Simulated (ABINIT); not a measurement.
# CaF2 (Fluorite): G0W0 in ABINIT against the plane-wave cutoff, part 2 of 2

How does the gap of CaF2 (Fluorite) converge in the plane-wave cutoff?

ABINIT 10.8.3; LDA and many-body steps on it, plane waves. Known limits of the many-body steps: not at the basis limit; coarse k mesh.

So far. Step 5 (Empty states on the mesh, 4×4×4 mesh, 32 bands): On this mesh the gap is 6.948 eV. Step 6 (Screening, 4×4×4 mesh, 28 bands, screening to 106.1 eV): Local fields lower ε∞ by 6 %. On a Γ-centred mesh this coarse the value itself is usually too large, while a short band sum pulls it down.

## 8. Screening, 4×4×4 mesh, 28 bands, screening to 106.1 eV

This step: RPA screening on LDA, plane waves, norm-conserving pseudopotentials.

File run.abi:

```
acell 3*1.0 Angstrom
rprim 
  0.000000000000 2.731000000000 2.731000000000
  2.731000000000 0.000000000000 2.731000000000
  2.731000000000 2.731000000000 -0.000000000000
ntypat 2
znucl 20 9
natom 3
typat 1 2 2
xred 
  0.000000000000 0.000000000000 0.000000000000
  0.250000000000 0.250000000000 0.250000000000
  0.750000000000 0.750000000000 0.750000000000
pp_dirpath "pseudos"
pseudos "Ca.upf, F.upf"
ecut 29
ngkpt 4 4 4
nshiftk 1
shiftk 0 0 0
kptopt 1
chksymbreak 0
istwfk *1
occopt 1
irdwfk 1
optdriver 3
nband 28
ecuteps 3.9
inclvkb 2
awtr 1
symchi 1
indata_prefix "in"
outdata_prefix "out"
tmpdata_prefix "tmp"
```

Run with:

```bash
$ OMP_NUM_THREADS=1 mpirun -n 4 abinit run.abi > log
```

Numbers of over 12 decimals in the logs are rounded to 6 here.

What it wrote:

```text
.Version 10.8.3 of ABINIT. v10.8.2 released Aug 2026.

 Symmetries : space group Fm -3 m (#225); Bravais cF (face-center cubic)
[... echo of the input left out ...]
== DATASET  1 ==================================================================
-   mpi_nproc: 4, omp_nthreads: 1 (-1 if OMP is not activated)

--- !DatasetInfo
iteration_state: {dtset: 1, }
dimensions: {natom: 3, nkpt: 8, mband: 28, nsppol: 1, nspinor: 1, nspden: 1, mpw: 2085, }
cutoff_energies: {ecut:  29.0, pawecutdg:  -1.0, }
electrons: {nelect:   2.40000000E+01, charge:   0.00000000E+00, occopt:   1.00000000E+00, tsmear:   1.00000000E-02, }

 SCREENING: Calculation of the susceptibility and dielectric matrices

 Based on a program developped by R.W. Godby, V. Olevano, G. Onida, and L. Reining.
 Incorporated in ABINIT by V. Olevano, G.-M. Rignanese, and M. Torrent.
.Using double precision arithmetic ; gwpc =  8

[... cell and pseudopotentials left out ...]
--------------------------------------------------------------------------------

 ==== K-mesh for the wavefunctions ====
 Number of points in the irreducible wedge :     8
[... list of points left out ...]
 Together with 48 symmetry operations and time-reversal symmetry
 yields    64 points in the full Brillouin Zone.

 ==== Q-mesh for the screening function ====
 Number of points in the irreducible wedge :     8
[... list of points left out ...]
 Together with 48 symmetry operations and time-reversal symmetry
 yields    64 points in the full Brillouin Zone.

 setmesh: FFT mesh size selected  =    24x   24x   24
          total number of points  =        13824

 vcoul_init : cutoff-mode = AUXILIARY_FUNCTION
 q-points for optical limit:   1
     1)      0.000010    0.000020    0.000030

- screening: taking advantage of time-reversal symmetry
- Maximum band index for partially occupied states nbvw = 12
- Remaining bands to be divided among processors   nbcw = 16
- Number of bands treated by each node ~4

 Number of electrons calculated from density =   24.0000; Expected =   24.0000
 average of density, n =  0.087301
 r_s =    1.3984
 omega_plasma =   28.5013 [eV]

 calculating chi0 at frequencies [eV] :
  1    0.000000E+00    0.000000E+00
  2    0.000000E+00    2.850135E+01

--------------------------------------------------------------------------------
  q-point number  1        q = ( 0.000000, 0.000000, 0.000000) [r.l.u.]
--------------------------------------------------------------------------------
[... chi0 elements left out ...]
 For q-point:  0.000010 0.000020 0.000030
  dielectric constant =   2.1845
  dielectric constant without local fields =   2.3344

  Average fulfillment of the sum rule on Im[epsilon] for q-point    1 :     21.44  [%]
[... wings left out ...]
  q-point number  2        q = ( 0.250000, 0.000000, 0.000000) [r.l.u.]
--------------------------------------------------------------------------------
[... chi0 elements left out ...]
  Average fulfillment of the sum rule on Im[epsilon] for q-point    2 :     40.07  [%]

 [... 6 further q-points ...]
```

The job ended after 4.6 s (4 MPI ranks of Arm Neoverse V1, shared host; peak memory 0.42 GiB; 18 s of CPU time).

Numbers from this step:

| Property | Result |
| --- | --- |
| ε∞ with local fields, on this mesh, along the program's q direction | 2.184 |
| the same without local fields | 2.334 |
| plasma frequency | 28.50 eV |
| plane waves in the screening matrix | 113 |

## 9. 29 Ha

The self-energy is evaluated for the states that the input lists, and the levels follow from it, in one-shot runs by the linearised quasiparticle equation.

This step: G0W0 on LDA, plane waves, norm-conserving pseudopotentials.

Changes to run.abi since step 8:

```diff
@@ -24,8 +24,17 @@
 irdwfk 1
-optdriver 3
+optdriver 4
 nband 28
+gwcalctyp 0
+ecutsigx 29
+symsigma 1
+nkptgw 2
+kptgw 
+  0.5000000000 0.5000000000 0.0000000000
+  0.0000000000 0.0000000000 0.0000000000
+bdgw 
+  10 14
+  10 15
 ecuteps 3.9
-inclvkb 2
-awtr 1
-symchi 1
+irdscr 1
+ppmodel 1
 indata_prefix "in"
```

What it wrote:

```text
.Version 10.8.3 of ABINIT. v10.8.2 released Aug 2026.

 Symmetries : space group Fm -3 m (#225); Bravais cF (face-center cubic)
[... echo of the input left out ...]
== DATASET  1 ==================================================================
-   mpi_nproc: 4, omp_nthreads: 1 (-1 if OMP is not activated)

--- !DatasetInfo
iteration_state: {dtset: 1, }
dimensions: {natom: 3, nkpt: 8, mband: 28, nsppol: 1, nspinor: 1, nspden: 1, mpw: 2085, }
cutoff_energies: {ecut:  29.0, pawecutdg:  -1.0, }
electrons: {nelect:   2.40000000E+01, charge:   0.00000000E+00, occopt:   1.00000000E+00, tsmear:   1.00000000E-02, }

 SIGMA: Calculation of the GW corrections

 Based on a program developped by R.W. Godby, V. Olevano, G. Onida, and L. Reining.
 Incorporated in ABINIT by V. Olevano, G.-M. Rignanese, and M. Torrent.
.Using double precision arithmetic ; gwpc =  8

[... cell and pseudopotentials left out ...]
--------------------------------------------------------------------------------

 ==== K-mesh for the wavefunctions ====
 Number of points in the irreducible wedge :     8
[... list of points left out ...]
 Together with 48 symmetry operations and time-reversal symmetry
 yields    64 points in the full Brillouin Zone.

 ==== Q-mesh for screening function ====
 Number of points in the irreducible wedge :     8
[... list of points left out ...]
 Together with 48 symmetry operations and time-reversal symmetry
 yields    64 points in the full Brillouin Zone.

 vcoul_init : cutoff-mode = AUXILIARY_FUNCTION
 q-points for optical limit:   1
     1)      0.000010    0.000020    0.000030
 setmesh: FFT mesh size selected  =    36x   36x   36
          total number of points  =        46656

 Number of electrons calculated from density =   24.0000; Expected =   24.0000
[...]
number of omega for Sigma on real axis              0
 max omega for Sigma on real axis  [eV]           0.00
 zcut for avoiding poles [eV]                     0.10

 EPSILON^-1 parameters (SCR file):
 dimension of the eps^-1 matrix on file            113
 dimension of the eps^-1 matrix used               113
 number of plane-waves for wavefunctions          2085
 number of bands                                    28
 number of q-points in IBZ                           8
 number of frequencies                               2
 number of real frequencies                          1
 number of imag frequencies                          1

 matrix elements of self-energy operator (all in [eV])

 Perturbative Calculation

--- !SelfEnergy_ee
iteration_state: {dtset: 1, }
kpoint     : [   0.500,    0.500,    0.000, ]
spin       : 1
KS_gap     :    7.915
QP_gap     :   13.060
Delta_QP_KS:    5.145
data: !SigmaeeData |
     Band     E0 <VxcDFT>   SigX SigC(E0)      Z dSigC/dE  Sig(E)    E-E0       E
       10   0.376 -22.229 -29.881   5.326   0.803  -0.246 -24.096  -1.868  -1.492
       11   0.376 -22.229 -29.881   5.326   0.803  -0.246 -24.096  -1.868  -1.492
       12   0.739 -22.814 -30.536   5.398   0.803  -0.245 -24.681  -1.867  -1.128
[...]
--- !SelfEnergy_ee
iteration_state: {dtset: 1, }
kpoint     : [   0.000,    0.000,    0.000, ]
spin       : 1
KS_gap     :    7.203
QP_gap     :   11.228
Delta_QP_KS:    4.025
data: !SigmaeeData |
     Band     E0 <VxcDFT>   SigX SigC(E0)      Z dSigC/dE  Sig(E)    E-E0       E
[...]
14   9.818 -14.791  -7.131  -2.815   0.878  -0.139 -10.539   4.252  14.069
       15   9.818 -14.791  -7.131  -2.815   0.878  -0.139 -10.539   4.252  14.069

== END DATASET(S) ==============================================================
================================================================================

 -outvars: echo values of variables after computation  --------
           etotal      0.0000000000E+00
            nband          28
             nkpt           8
          spgroup         225
 [... the other variables as echoed above ...]

 Calculation completed.
```

Elapsed: 3 s, on 4 MPI ranks; peak memory 0.15 GiB.

This step gave:

| Item | Value |
| --- | --- |
| G0W0 gap on the points computed | 10.93 eV |
| starting gap on the mesh | 6.947 eV |
| k of the valence top | 0.5, 0.5, 0 |
| k of the conduction bottom | 0, 0, 0 |
| Z at the valence top | 0.803 |
| Z at the conduction bottom | 0.892 |
| least direct G0W0 gap on the computed points | 11.23 eV |

The gap on the mesh goes from 6.95 eV to 10.93 eV, a correction of +3.98 eV.

## 10. Screening, 4×4×4 mesh, 28 bands, screening to 106.1 eV

This step: RPA screening on LDA, plane waves, norm-conserving pseudopotentials.

Changes to run.abi since step 9:

```diff
@@ -15,3 +15,3 @@
 pseudos "Ca.upf, F.upf"
-ecut 29
+ecut 36
 ngkpt 4 4 4
@@ -24,17 +24,8 @@
 irdwfk 1
-optdriver 4
+optdriver 3
 nband 28
-gwcalctyp 0
-ecutsigx 29
-symsigma 1
-nkptgw 2
-kptgw 
-  0.5000000000 0.5000000000 0.0000000000
-  0.0000000000 0.0000000000 0.0000000000
-bdgw 
-  10 14
-  10 15
 ecuteps 3.9
-irdscr 1
-ppmodel 1
+inclvkb 2
+awtr 1
+symchi 1
 indata_prefix "in"
```

What it wrote:

```text
.Version 10.8.3 of ABINIT. v10.8.2 released Aug 2026.

 Symmetries : space group Fm -3 m (#225); Bravais cF (face-center cubic)
[... echo of the input left out ...]
== DATASET  1 ==================================================================
-   mpi_nproc: 4, omp_nthreads: 1 (-1 if OMP is not activated)

--- !DatasetInfo
iteration_state: {dtset: 1, }
dimensions: {natom: 3, nkpt: 8, mband: 28, nsppol: 1, nspinor: 1, nspden: 1, mpw: 2874, }
cutoff_energies: {ecut:  36.0, pawecutdg:  -1.0, }
[...]
--------------------------------------------------------------------------------
[... chi0 elements left out ...]
 For q-point:  0.000010 0.000020 0.000030
  dielectric constant =   2.1841
  dielectric constant without local fields =   2.3339

  Average fulfillment of the sum rule on Im[epsilon] for q-point    1 :     21.43  [%]
[... wings left out ...]
  q-point number  2        q = ( 0.250000, 0.000000, 0.000000) [r.l.u.]
--------------------------------------------------------------------------------
[... chi0 elements left out ...]
  Average fulfillment of the sum rule on Im[epsilon] for q-point    2 :     40.00  [%]

 [... 6 further q-points ...]
```

It took 4.6 s on 4 MPI ranks; peak memory 0.46 GiB.

Numbers from this step:

```yaml
eps_infinity_with_local_fields_on_this_mesh_along_the_program_s_q_direction: 2.184
the_same_without_local_fields: 2.334
plasma_frequency: 28.50 eV
plane_waves_in_the_screening_matrix: 113
```

## 11. 36 Ha

This step: G0W0 on LDA, plane waves, norm-conserving pseudopotentials.

Changes to run.abi since step 10:

```diff
@@ -24,8 +24,17 @@
 irdwfk 1
-optdriver 3
+optdriver 4
 nband 28
+gwcalctyp 0
+ecutsigx 36
+symsigma 1
+nkptgw 2
+kptgw 
+  0.5000000000 0.5000000000 0.0000000000
+  0.0000000000 0.0000000000 0.0000000000
+bdgw 
+  10 14
+  10 15
 ecuteps 3.9
-inclvkb 2
-awtr 1
-symchi 1
+irdscr 1
+ppmodel 1
 indata_prefix "in"
```

What it wrote:

```text
.Version 10.8.3 of ABINIT. v10.8.2 released Aug 2026.

 Symmetries : space group Fm -3 m (#225); Bravais cF (face-center cubic)
[... echo of the input left out ...]
== DATASET  1 ==================================================================
-   mpi_nproc: 4, omp_nthreads: 1 (-1 if OMP is not activated)

--- !DatasetInfo
iteration_state: {dtset: 1, }
dimensions: {natom: 3, nkpt: 8, mband: 28, nsppol: 1, nspinor: 1, nspden: 1, mpw: 2874, }
cutoff_energies: {ecut:  36.0, pawecutdg:  -1.0, }
[...]
Band     E0 <VxcDFT>   SigX SigC(E0)      Z dSigC/dE  Sig(E)    E-E0       E
[...]
14   9.815 -14.791  -7.132  -2.815   0.878  -0.139 -10.539   4.252  14.067
       15   9.815 -14.791  -7.132  -2.815   0.878  -0.139 -10.539   4.252  14.067

== END DATASET(S) ==============================================================
================================================================================

 -outvars: echo values of variables after computation  --------
           etotal      0.0000000000E+00
            nband          28
             nkpt           8
          spgroup         225
 [... the other variables as echoed above ...]

 Calculation completed.
```

Run time: 3.3 s. Hardware: 4 MPI ranks; peak memory 0.55 GiB.

This step gave:

```yaml
g0w0_gap_on_the_points_computed: 10.94 eV
starting_gap_on_the_mesh: 6.948 eV
k_of_the_valence_top: 0.5, 0.5, 0
k_of_the_conduction_bottom: 0, 0, 0
least_direct_g0w0_gap_on_the_computed_points: 11.24 eV
```

Against the run before, the gap moves by +0.008 eV.

## 12. Screening, 4×4×4 mesh, 28 bands, screening to 106.1 eV

This step: RPA screening on LDA, plane waves, norm-conserving pseudopotentials.

Changes to run.abi since step 11:

```diff
@@ -15,3 +15,3 @@
 pseudos "Ca.upf, F.upf"
-ecut 36
+ecut 45
 ngkpt 4 4 4
@@ -24,17 +24,8 @@
 irdwfk 1
-optdriver 4
+optdriver 3
 nband 28
-gwcalctyp 0
-ecutsigx 36
-symsigma 1
-nkptgw 2
-kptgw 
-  0.5000000000 0.5000000000 0.0000000000
-  0.0000000000 0.0000000000 0.0000000000
-bdgw 
-  10 14
-  10 15
 ecuteps 3.9
-irdscr 1
-ppmodel 1
+inclvkb 2
+awtr 1
+symchi 1
 indata_prefix "in"
```

What it wrote:

```text
.Version 10.8.3 of ABINIT. v10.8.2 released Aug 2026.

 Symmetries : space group Fm -3 m (#225); Bravais cF (face-center cubic)
[... echo of the input left out ...]
== DATASET  1 ==================================================================
-   mpi_nproc: 4, omp_nthreads: 1 (-1 if OMP is not activated)

--- !DatasetInfo
iteration_state: {dtset: 1, }
dimensions: {natom: 3, nkpt: 8, mband: 28, nsppol: 1, nspinor: 1, nspden: 1, mpw: 3996, }
cutoff_energies: {ecut:  45.0, pawecutdg:  -1.0, }
[...]
--------------------------------------------------------------------------------
[... chi0 elements left out ...]
 For q-point:  0.000010 0.000020 0.000030
  dielectric constant =   2.1842
  dielectric constant without local fields =   2.3340

  Average fulfillment of the sum rule on Im[epsilon] for q-point    1 :     21.43  [%]
[... wings left out ...]
  q-point number  2        q = ( 0.250000, 0.000000, 0.000000) [r.l.u.]
--------------------------------------------------------------------------------
[... chi0 elements left out ...]
  Average fulfillment of the sum rule on Im[epsilon] for q-point    2 :     40.01  [%]

 [... 6 further q-points ...]
```

Elapsed: 6.4 s, on 4 MPI ranks; peak memory 0.62 GiB; 25 s of CPU time.

This step gave:

* ε∞ with local fields, on this mesh, along the program's q direction: 2.184
* the same without local fields: 2.334
* plasma frequency: 28.50 eV
* plane waves in the screening matrix: 113

## 13. 45 Ha

This step: G0W0 on LDA, plane waves, norm-conserving pseudopotentials.

Changes to run.abi since step 12:

```diff
@@ -24,8 +24,17 @@
 irdwfk 1
-optdriver 3
+optdriver 4
 nband 28
+gwcalctyp 0
+ecutsigx 45
+symsigma 1
+nkptgw 2
+kptgw 
+  0.5000000000 0.5000000000 0.0000000000
+  0.0000000000 0.0000000000 0.0000000000
+bdgw 
+  10 14
+  10 15
 ecuteps 3.9
-inclvkb 2
-awtr 1
-symchi 1
+irdscr 1
+ppmodel 1
 indata_prefix "in"
```

What it wrote:

```text
.Version 10.8.3 of ABINIT. v10.8.2 released Aug 2026.

 Symmetries : space group Fm -3 m (#225); Bravais cF (face-center cubic)
[... echo of the input left out ...]
== DATASET  1 ==================================================================
-   mpi_nproc: 4, omp_nthreads: 1 (-1 if OMP is not activated)

--- !DatasetInfo
iteration_state: {dtset: 1, }
dimensions: {natom: 3, nkpt: 8, mband: 28, nsppol: 1, nspinor: 1, nspden: 1, mpw: 3996, }
cutoff_energies: {ecut:  45.0, pawecutdg:  -1.0, }
[...]
Band     E0 <VxcDFT>   SigX SigC(E0)      Z dSigC/dE  Sig(E)    E-E0       E
[...]
14   9.815 -14.791  -7.133  -2.815   0.878  -0.139 -10.540   4.251  14.066
       15   9.815 -14.791  -7.133  -2.815   0.878  -0.139 -10.540   4.251  14.066

== END DATASET(S) ==============================================================
================================================================================

 -outvars: echo values of variables after computation  --------
           etotal      0.0000000000E+00
            nband          28
             nkpt           8
          spgroup         225
 [... the other variables as echoed above ...]

 Calculation completed.
```

The job ended after 3.9 s (4 MPI ranks; peak memory 0.58 GiB; 15 s of CPU time).

This step gave:

```
G0W0 gap on the points computed              : 10.94 eV
starting gap on the mesh                     : 6.948 eV
k of the valence top                         : 0.5, 0.5, 0
k of the conduction bottom                   : 0, 0, 0
least direct G0W0 gap on the computed points : 11.24 eV
```

Against the run before, the gap moves by +0.004 eV.

## 14. The runs together

Times are wall times on 4 MPI ranks of Arm Neoverse V1, shared host, good to a factor of about two. A run's time includes the screening step that it read.

```tsv
run	mesh	bands	screening cutoff (eV)	DFT gap (eV)	gap on the mesh (eV)	direct (eV)	ε∞ used	time
22 Ha	4×4×4	28	106.1	6.932	10.878	11.171	2.20	7.2 s
29 Ha	4×4×4	28	106.1	6.947	10.930	11.228	2.18	7.6 s
36 Ha	4×4×4	28	106.1	6.948	10.938	11.238	2.18	7.9 s
45 Ha	4×4×4	28	106.1	6.948	10.942	11.243	2.18	10 s
```

## 15. Summary of results

```yaml
22_ha: 10.878 eV
29_ha: 10.930 eV
36_ha: 10.938 eV
45_ha: 10.942 eV
known_limits: not at the basis limit; coarse k mesh
```

**Reading.** The setting moved: plane-wave cutoff. From 22 Ha to 45 Ha the gap moves by +0.06 eV. It holds to 0.03 eV from 29 Ha on. Bands and screening cutoff are coupled, so a series along one setting does not show full convergence. Bands and cutoff are finite, so the gap is not at the basis limit. The miss can reach some tenths of an eV and take either sign; the mesh is an error of its own. In the G0W0 runs levels were corrected at 2 k points alone, so a gap called «on the mesh» is the least over those, and an edge elsewhere would be missed. The 4×4×4 mesh is coarse for this cell, which bears on the long-range parts of exchange and screening.

[Paths, hosts, dates, memory and timing lines, banners, echoed tables and standing remarks are left out of the program output.]

[Logs are printed without paths, hosts, clocks, repeated set-up lines and the standing remarks that a program may print on its own settings, such as how far it seeks lower states.]

[Runs of the session that timed out or met a known fault of the program may be left out.]

[Hosts, paths, dates, database ids (printed as entryN), source tags and the programs' standing remarks are cut or masked in the printed files.]

[G0W0 gaps are taken among the corrected bands and points alone; a level outside them can change the order at an edge.]

[Where the unnamed code stands beside ABINIT at settings called matched, ABINIT's density can come from a denser mesh and the files from another edition; pairs whose starting gaps differed by over 0.03 eV were left out, so agreement reads better than it is.]
